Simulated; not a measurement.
## From HSE06 to G0W0: Selenium (P3_121, 3 atoms a cell)

Aim: the quasiparticle gap of Selenium (P3_121, 3 atoms a cell), starting from HSE06.

Calculated with an electronic-structure code; HSE06, then G0W0 on it, plane waves, PAW.

**What was measured.**

- Gap 1.68 eV: quasiparticle gap from dI/dV; STS; 78 K; film (ultrathin trigonal Se film on Te film) (“Selenium / Tellurium Two-Dimensional Structures: from Isovalent Se Dopants in Te to Atomically Thin Se Films”, 2023, arxiv:2307.02723).

- Gap 1.95 ± 0.04 eV: optical gap from Tauc plot, consistent with EQE derivative; UV-vis absorption; film (evaporated film annealed at 200 C for 2 min) (“Ultrathin high band gap solar cells with improved efficiencies from the world’s oldest photovoltaic material”, 2017, pmc:5613033).

Most raw output is cut from this account.

In doubt: masses and optical values from hybrid runs of this build are listed as unsure (step 3), which bears on the screening that GW takes from such a start.

## Step 1: The starting structure

It takes space group P3_121 (No. 152, trigonal). The conventional cell has a = 4.366 Å, b = 4.366 Å, c = 4.954 Å, α = 90.00°, β = 90.00°, γ = 120.00°. Nearest to Se lie 2 Se at 2.37 Å.

Structure file:

```cif
data_structure
_symmetry_space_group_name_H-M 'P3_121'
_symmetry_Int_Tables_number 152
_cell_length_a 4.3662
_cell_length_b 4.3662
_cell_length_c 4.9536
_cell_angle_alpha 90.000
_cell_angle_beta 90.000
_cell_angle_gamma 120.000
_cell_volume 81.78
loop_
_atom_site_label
_atom_site_type_symbol
_atom_site_symmetry_multiplicity
_atom_site_Wyckoff_symbol
_atom_site_fract_x
_atom_site_fract_y
_atom_site_fract_z
_atom_site_occupancy
Se1 Se 3 a 0.22540 0.00000 0.33333 1
```

The cell and positions come from the Crystallography Open Database and are kept as given unless a step says otherwise.

## Step 2: HSE06 levels on the mesh and at the corners of the zone

HSE06 mixes in a quarter of exact exchange at short range. Exchange couples all pairs of k points, which makes a full band path dear, so levels are read on the mesh and at chosen points.

This step: DFT, HSE06, plane waves, PAW; PAW set soft_1.

input.yaml reads:

```yaml
crystal:
  lattice:
    - [4.3662, 0.0, 0.0]
    - [-2.1831, 3.781240118, 0.0]
    - [0.0, 0.0, 4.9536]
  atoms:
    - { symbol: Se, position: [0.2254, 0.0, 0.3333333333] }
    - { symbol: Se, position: [0.0, 0.2254, 0.6666666667] }
    - { symbol: Se, position: [0.7746, 0.7746, 0.0] }
kpoints:
  mp_grid: { grid: [6, 6, 4] }
  band_path:
    path:
      - [0.0, 0.0, 0.0]
      - [0.5, 0.0, 0.0]
      - [0.33333333, 0.33333333, 0.0]
      - [0.0, 0.0, 0.5]
      - [0.5, 0.0, 0.5]
      - [0.33333333, 0.33333333, 0.5]
      - [0.349999997, 0.299999997, 0.5]
    npoints: 1
hamiltonian:
  xc: hse06
  pseudopotentials: { kind: paw, paw: { folder: soft_1 } }
scf:
  occupations: { method: fixed }
  n_extra_bands: 5
output:
  eigenvalues: true
```

On the command line:

```sh
dft run input.yaml --threads 3 --pin off --max-ram 92160MiB --backend cuda --events-out ev --progress --plain --runs-dir out --devices 1 --max-vram 13GiB
```

Run time: 19 s. Hardware: 1 × NVIDIA H100 80GB HBM3 (shared by 6 runs) with 3 threads of AMD EPYC 7R13 (Zen 3), shared host; peak memory 1.3 GiB; 27 s of CPU time.

Numbers from this step:

- gap: 1.779 eV
- valence top at: L
- conduction bottom at: H
- least direct gap: 2.011 eV
- exact-exchange fraction: 0.25

The gap is indirect, with the least direct gap 0.23 eV higher.

## Step 3: One-shot GW

Now the one-shot GW correction: screening in the RPA, then the self-energy of the levels asked for. This step takes PAW set soft_1 files.

This step: G0W0 on HSE06, plane waves, PAW; PAW set soft_1.

input.yaml, the sections that differ from step 2:

```yaml
kpoints:
  mp_grid: { grid: [6, 6, 4] }
scf:
  occupations: { method: fixed }
gw:
  n_empty_bands: 244
  ecut_chi: 120
  qp_bands: [v2, c2]
  qp_kpoints: band_edges
  screening: { model: contour_deformation }
# crystal, hamiltonian: as in step 2
# output: removed
```

The job ended after 75 s (1 × NVIDIA H100 80GB HBM3 (shared by 6 runs) with 3 threads; peak memory 1.8 GiB; 1.8 min of CPU time).

Numbers from this step:

| Quantity | Value |
| --- | --- |
| bands summed | 268 |
| RPA ε∞ on this mesh (eigenvalues) | 6.141, 6.141, 9.307 |
| plane waves in the screening matrix | 237 |
| q-points in the mesh | 144 |
| G0W0 gap on the mesh | 2.152 eV |
| k of the valence top | 0, -0.5, -0.5 |
| k of the conduction bottom | 0.3333, 0.3333, -0.5 |
| starting gap on the mesh | 1.779 eV |
| Z at the valence top | 0.7741 |
| Z at the conduction bottom | 0.7782 |
| least direct G0W0 gap on the computed points | 2.438 eV |

The gap on the mesh goes from 1.78 eV to 2.15 eV, a correction of +0.37 eV. Between the two edge states, bare exchange in place of the xc potential would open the gap by 5.04 eV, and correlation takes back 4.67 eV.

Limits: finite bands, cutoff and mesh; no spin-orbit coupling. v1 is the top filled band, c1 the lowest empty one. Levels before and after the correction, in eV, zero at the valence-band top of each column:

|  | conduction bottom | valence top |
| --- | --- | --- |
| HSE06 | 1.78 | 0.00 |
| G0W0 | 2.15 | 0.00 |

|  | level | occupation | energy (eV) |
| --- | --- | --- | --- |
| HSE06 | (0 -0.5 -0.5) v2 | 2 | -1.578 |
| HSE06 | (0 -0.5 -0.5) v1 | 2 | 0.000 |
| HSE06 | (0 -0.5 -0.5) c1 | 0 | 2.406 |
| HSE06 | (0 -0.5 -0.5) c2 | 0 | 3.483 |
| HSE06 | (0.333 0.333 -0.5) v2-v1 | 2 | -0.286 |
| HSE06 | (0.333 0.333 -0.5) c1 | 0 | 1.779 |
| HSE06 | (0.333 0.333 -0.5) c2 | 0 | 3.575 |
| G0W0 | (0 -0.5 -0.5) v2 | 2 | -1.552 |
| G0W0 | (0 -0.5 -0.5) v1 | 2 | 0.000 |
| G0W0 | (0 -0.5 -0.5) c1 | 0 | 2.776 |
| G0W0 | (0 -0.5 -0.5) c2 | 0 | 3.771 |
| G0W0 | (0.333 0.333 -0.5) v2-v1 | 2 | -0.286 |
| G0W0 | (0.333 0.333 -0.5) c1 | 0 | 2.152 |
| G0W0 | (0.333 0.333 -0.5) c2 | 0 | 3.921 |

How the two edges are built up, in eV (the quasiparticle level is the starting level plus Σx plus Σc less Vxc):

| run | edge | start | Σx | Σc | Vxc | Z | QP |
| --- | --- | --- | --- | --- | --- | --- | --- |
| G0W0 | valence top | 6.07 | -17.50 | 1.14 | -16.13 | 0.77 | 5.84 |
| G0W0 | conduction bottom | 7.85 | -10.92 | -3.53 | -14.60 | 0.78 | 8.00 |

For a hybrid start, Vxc holds its share of exact exchange.

## Step 4: Summary of results

- HSE06 gap: 1.78 eV, indirect
- G0W0 gap on the mesh: 2.15 eV, from k = (0.000, -0.500, -0.500) to k = (0.333, 0.333, -0.500)
- GW settings: 6×6×4 mesh, 244 empty bands, screening to 120 eV, PAW set soft_1 files
- known limits: not at the basis limit; no spin-orbit coupling

In words: The correction moves the gap on the mesh from 1.78 eV to 2.15 eV (+0.37 eV): the valence edge shifts by −0.22 eV and the conduction edge by +0.15 eV on the run's own scale. Z is 0.77 and 0.78 at the edges, as usual for well-defined quasiparticles. The GW step took 75 s, about 4.0 times the 19 s of the HSE06 step. Bands and cutoff are finite, so the gap is not at the basis limit. The miss can reach some tenths of an eV and take either sign; the mesh is an error of its own. Against experiment, by G0W0@HSE06: the gap of 2.15 eV lies +0.47 eV from the measured 1.68 eV (electronic, 78 K, 2023); the gap of 2.15 eV lies +0.20 eV from the measured 1.95 ± 0.04 eV (optical, 2017). An exciton line or allowed optical edge lies below the quasiparticle gap by the binding energy; a forbidden edge can push the onset above it. The calculation has static nuclei and no excitons; a measured gap holds zero-point and thermal motion, which mostly lowers it. The many-body steps are scalar-relativistic: spin-orbit coupling is not in them.

[Paths, hosts, dates, memory and timing lines, banners, echoed tables and standing remarks are left out of the program output.]

[Logs are printed without paths, hosts, clocks, repeated set-up lines and the standing remarks that a program may print on its own settings, such as how far it seeks lower states.]

[Runs of the session that timed out or met a known fault of the program may be left out.]

[Cells called generated may have been cut or substituted from an entry of the Crystallography Open Database or the Materials Project.]

[Hosts, paths, dates, database ids (printed as entryN), source tags and the programs' standing remarks are cut or masked in the printed files.]
